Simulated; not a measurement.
# HfIN (layers cut from the bulk crystal): the gap up the ladder of methods, part 2 of 2

Aim: the gap of HfIN (layers cut from the bulk crystal) at several levels of theory on one structure, with the time that each takes.

Density functionals, hybrids and G0W0, plane waves, PAW. Known limits of the many-body steps: finite bands, screening cutoff and k mesh; no spin-orbit coupling in G0W0; screening cutoff under 40 eV in some runs.

So far. Step 3 (PBEsol+SOC on the 6×6×1 mesh): Over mesh and listed points the gap is 0.436 eV, from k = Γ to k = (0.333, 0.333, 0.000). The least direct gap found is 1.595 eV, at k = Γ. PBEsol+SOC against PBEsol: 0.436 − 0.857 = −0.421 eV, with the same mesh, set of files (read in its fully relativistic form for the spin-orbit run) and cutoff, and both edges at the same k points.

**5. G0W0@PBEsol, 6×6×1 mesh, 779 empty bands, screening to 65 eV, PAW set soft_1 files**

G0W0 replaces the xc potential by a self-energy built once from the orbitals of the start. Levels are corrected in the window of bands that the input names, at points of the mesh.

This step: G0W0 on PBEsol, plane waves, PAW; PAW set soft_1.

input.yaml

```yaml
crystal:
  lattice:
    - [3.6386753935, 0.0, 0.0]
    - [-1.8193376967, 3.1511853269, 0.0]
    - [0.0, 0.0, 57.1]
  atoms:
    - { symbol: I, position: [0.6069530733, 0.3930469267, 0.3513734926] }
    - { symbol: Hf, position: [0.27361974, 0.72638026, 0.3894079724] }
    - { symbol: "N", position: [0.9402864067, 0.0597135933, 0.3963439252] }
    - { symbol: "N", position: [0.27361974, 0.72638026, 0.4267666621] }
    - { symbol: Hf, position: [0.9402864067, 0.0597135933, 0.433697563] }
    - { symbol: I, position: [0.6069530733, 0.3930469267, 0.4716045583] }
    - { symbol: I, position: [0.9402864067, 0.0597135933, 0.5283954417] }
    - { symbol: Hf, position: [0.6069530733, 0.3930469267, 0.566302437] }
    - { symbol: "N", position: [0.27361974, 0.72638026, 0.5732333379] }
    - { symbol: "N", position: [0.6069530733, 0.3930469267, 0.6036560748] }
    - { symbol: Hf, position: [0.27361974, 0.72638026, 0.6105920276] }
    - { symbol: I, position: [0.9402864067, 0.0597135933, 0.6486265074] }
  periodic: [true, true, false]
kpoints:
  mp_grid: { grid: [6, 6, 1] }
hamiltonian:
  xc: pbesol
  pseudopotentials: { kind: paw, paw: { folder: soft_1 }, xc_functional: pbe }
scf:
  occupations: { method: fixed }
  convergence: { dr2_threshold: 1.0e-10 }
gw:
  n_empty_bands: 779
  ecut_chi: 65.0
  qp_bands: [v4, c4]
  qp_kpoints: band_edges
  screening: { model: contour_deformation }
```

Started as:

```
$ dft run input.yaml --threads 2 --pin off --max-ram 92160MiB --backend cuda --events-out ev --progress --plain --runs-dir out --devices 1 --max-vram 13GiB
```

Numbers of over 12 decimals in the logs are rounded to 6 here.

The program printed:

```text
GPUs: using 1 of 1 available (devices: 1).
[...]
GPU FFT provider: cuFFT
GPU libraries: cuBLAS 13.8.2, cuFFT 12.4.0, cuSOLVER 12.3.4
Crystal: 12 atoms, lattice volume = 654.717 Å³
Basis set: ecut = 420 eV, 12599 PW (Γ)
Bands: 116, of which v1, the nominal top of the filled ones, is band 96 counted from 1 (95 counted from 0)
Symmetry: 12 space group operations
[...]
k-points: 7 of 36
[...]
0   100     -2.7325   -11.1413    -4.5831   -16.6638  0.7845    -1.7780    -1.7931  root
[...]
6    97     -4.0344   -11.4345    -3.6958   -15.9882  0.7923    -3.1663    -3.1766  root
     6    98     -4.0344   -11.4345    -3.6958   -15.9882  0.7923    -3.1663    -3.1766  root
     6    99     -2.7232   -10.5839    -4.4372   -15.9006  0.7886    -1.8297    -1.8438  root
     6   100     -2.7232   -10.5839    -4.4372   -15.9006  0.7886    -1.8297    -1.8438  root
[key lines of the parts left out:]
SCF converged after 18 iterations
Free energy (F): -93656.249231 eV
Fermi energy:    -4.891104 eV
```

The job ended after 1.7 min (1 × NVIDIA H100 80GB HBM3 (shared by 6 runs) with 2 threads of AMD EPYC 7R13 (Zen 3), shared host; peak memory 3.6 GiB; 2.5 min of CPU time).

Numbers from this step:

* bands summed: 875
* plane waves in the screening matrix: 825
* G0W0 gap over the corrected points: 2.156 eV
* k of the valence top: 0, 0, 0
* k of the conduction bottom: 0.3333, 0.3333, 0
* starting gap on the mesh: 0.8567 eV
* Z at the valence top: 0.7916
* Z at the conduction bottom: 0.7923
* least direct G0W0 gap over the corrected points: 3.064 eV

Over 6 of 7 irreducible mesh points the G0W0 gap is 2.156 eV, from k = Γ to k = (0.333, 0.333, 0.000). The PBEsol gap of this run on the mesh is 0.857 eV. The two states that bound the G0W0 gap lie that far apart at the start, so the correction of the gap is 2.156 − 0.857 = +1.299 eV. The program's warnings for this run: metallic iterate.

**6. Gap and time by level**

Each gap is the least one over the points named; times are wall times on shared hosts, not benchmarks. A G0W0 time includes the run's own self-consistent start. Runs with listed points see these and the mesh alone, so an edge that moves elsewhere is missed. Rows marked * are further runs, not shown as steps, whose inputs differ from the G0W0 step on the same start in the columns given; solver thresholds can differ too.

| level | mesh | files, cutoff | bands summed, screening | points | gap (eV) | valence top | conduction bottom | least direct gap (eV) | time |
| --- | --- | --- | --- | --- | --- | --- | --- | --- | --- |
| PBEsol | 6×6×1 | soft_1 PAW, 420 eV | - | mesh and path | 0.857 | Γ | (0.333, 0.333, 0.000) | 2.075 | 13 s |
| PBEsol+SOC | 6×6×1 | soft_1 PAW, 420 eV | - | mesh and listed points | 0.436 | Γ | (0.333, 0.333, 0.000) | 1.595 | 20 s |
| HSE06 | 6×6×1 | soft_1 PAW, 420 eV | - | mesh and listed points | 1.712 | Γ | (0.333, 0.333, 0.000) | 2.926 | 3 min |
| G0W0@PBEsol* | 6×6×1 | soft_1 PAW, 420 eV | 417, 36 eV | 6 of 7 irreducible mesh points | 2.052 | Γ | (0.333, 0.333, 0.000) | 2.853 | 50 s |
| G0W0@PBEsol | 6×6×1 | soft_1 PAW, 420 eV | 875, 65 eV | 6 of 7 irreducible mesh points | 2.156 | Γ | (0.333, 0.333, 0.000) | 3.064 | 1.7 min |

**7. Outcome**

```yaml
pbesol_over_mesh_and_path: 0.857 eV
pbesol_soc_over_mesh_and_listed_points: 0.436 eV
hse06_over_mesh_and_listed_points: 1.712 eV
g0w0_pbesol_875_bands_6x6x1_over_6_of_7_irreducible_mesh_points: 2.156 eV
known_limits: finite bands, screening cutoff and k mesh; no spin-orbit coupling in G0W0; screening cutoff under 40 eV in some runs
```

In words: The rows run from 0.436 eV (PBEsol+SOC) to 2.156 eV (G0W0@PBEsol (875 bands, 6×6×1)). They differ in bands and screening cutoff of G0W0 and the points over which the gap was sought as well as in level, so only pairs that share these are like for like. PBEsol+SOC against PBEsol: 0.436 − 0.857 = −0.421 eV, with the same mesh, set of files (read in its fully relativistic form for the spin-orbit run) and cutoff, and both edges at the same k points. The spin-orbit run sees mesh and listed points alone, so its gap is an upper bound: the coupling can move an edge off these points, and the change over the zone, its sign included where it is small, is not known. HSE06 against PBEsol: 1.712 − 0.857 = +0.855 eV, with the same mesh, files and cutoff, and both edges at the same k points. G0W0@PBEsol (875 bands, 6×6×1) moves the gap of its own start on the mesh by 2.156 − 0.857 = +1.299 eV, between the same two levels. Both edges that PBEsol shows over mesh and path lie at k points where levels were corrected. Levels at other points were not corrected, so a lower G0W0 gap elsewhere in the zone is not ruled out. What spin-orbit coupling does to the G0W0 levels was not computed, so no sum with the G0W0 gap is formed. For G0W0@PBEsol: from 417 bands and 36 eV to 875 bands and 65 eV the gap moves by 2.156 − 2.052 = +0.104 eV; bands and screening cutoff rise together, so their parts are not told apart. Two runs can't test a law of convergence, so the limit is not known. For G0W0@PBEsol (875 bands, 6×6×1): the program's warnings for this run: metallic iterate. For the further run with 417 bands on the 6×6×1 mesh, the program warns: metallic iterate. The G0W0 runs are scalar-relativistic. No pair of G0W0 runs that differ in the mesh alone is shown (6×6×1 is a supercell whose nearest images lie 22 Å apart), so the error from the mesh is not known here. G0W0 is shown with one set of atomic data (soft_1 PAW), so the error from the files is not known here. A screening cutoff under 40 eV is crude: G0W0@PBEsol with 417 bands at 36 eV.

[Paths, hosts, dates, memory and timing lines, banners, echoed tables and standing remarks are left out of the program output.]

[Logs are printed without paths, hosts, clocks, repeated set-up lines and the standing remarks that a program may print on its own settings, such as how far it seeks lower states.]

[Runs of the session that timed out or met a known fault of the program may be left out.]

[Cells called generated may have been cut or substituted from an entry of the Crystallography Open Database or the Materials Project.]

[Hosts, paths, dates, database ids (printed as entryN), source tags and the programs' standing remarks are cut or masked in the printed files.]
